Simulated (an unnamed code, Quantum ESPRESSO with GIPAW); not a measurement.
# C_Q, η_Q and the second-order shift of 17O in Al2O3

A plane-wave PAW calculation (PBEsol, the unnamed code) gives this electric field gradient, in 10²¹ V/m² and Cartesian axes, at one O site of Al2O3 (atom 4; bound to Al4; site symmetry 3m):

```
      0.3381        0.0000        0.0000
      0.0000        0.3381        0.0000
      0.0000        0.0000       -0.6762
```

17O has spin 5/2, Q = -0.02558 barn and |γ|/2π = 5.7742 MHz/T. The cell is the R3m form of a database entry, atoms relaxed, static and at 0 K. 

**Task.** Find C_Q, η_Q and ν_Q, and the shift and width of the central transition under fast MAS at 14.1 T and 18.8 T.

1. The tensor is symmetric and traceless. Its eigenvalues, ordered by size, are V_xx = 0.3381, V_yy = 0.3381 and V_zz = -0.6762.

2. η_Q = (V_xx − V_yy)/V_zz = 0.000.

3. C_Q = eQV_zz/h. One unit of 10²¹ V/m² with one barn gives 24.18 MHz, so C_Q = 24.18 × −0.02558 × −0.6762 = 0.418 MHz. A spectrum shows its size, not its sign.

4. ν_Q = 3C_Q/[2I(2I−1)] = 0.063 MHz in size, and P_Q = |C_Q|√(1 + η²/3) = 0.418 MHz.

5. The resonances lie at ν0 = 81.42 and 108.56 MHz, so ν_Q/ν0 is 0.001 at most and second order holds. The centre of gravity moves by δ_Q = −(3/40)(P_Q/ν0)² F × 10⁶ ppm, with F = [I(I+1) − 3/4]/[I²(2I−1)²] = 0.08: -0.158 ppm at 14.1 T and -0.0891 ppm at 18.8 T.

6. Summing the second-order term over orientations gives a full width of 0.339 ppm (0.028 kHz) and 0.191 ppm (0.021 kHz). In ppm both fall as 1/B²: (14.1/18.8)² = 0.562. The spinning rate must pass the static width for this shape to show cleanly.

Cost of the run (unnamed code, SCF and fields at the nuclei, PBEsol, Al2O3, 5 atoms, k-mesh 7×7×7, cutoff 420 eV): 0.73 s of wall time on 4 threads of Intel Xeon Platinum 8488C (Sapphire Rapids), shared host.

[Banner, clock, file and message-heading lines were taken out of the pw.x and gipaw.x logs.]

[Logs are printed without paths, hosts, clocks, repeated set-up lines and the standing remarks that a program may print on its own settings, such as how far it seeks lower states.]

[Hosts, paths, dates, database ids (printed as entryN), source tags and the programs' standing remarks are cut or masked in the printed files.]

[This study's Quantum ESPRESSO runs used a patched development version (8.0dev).]
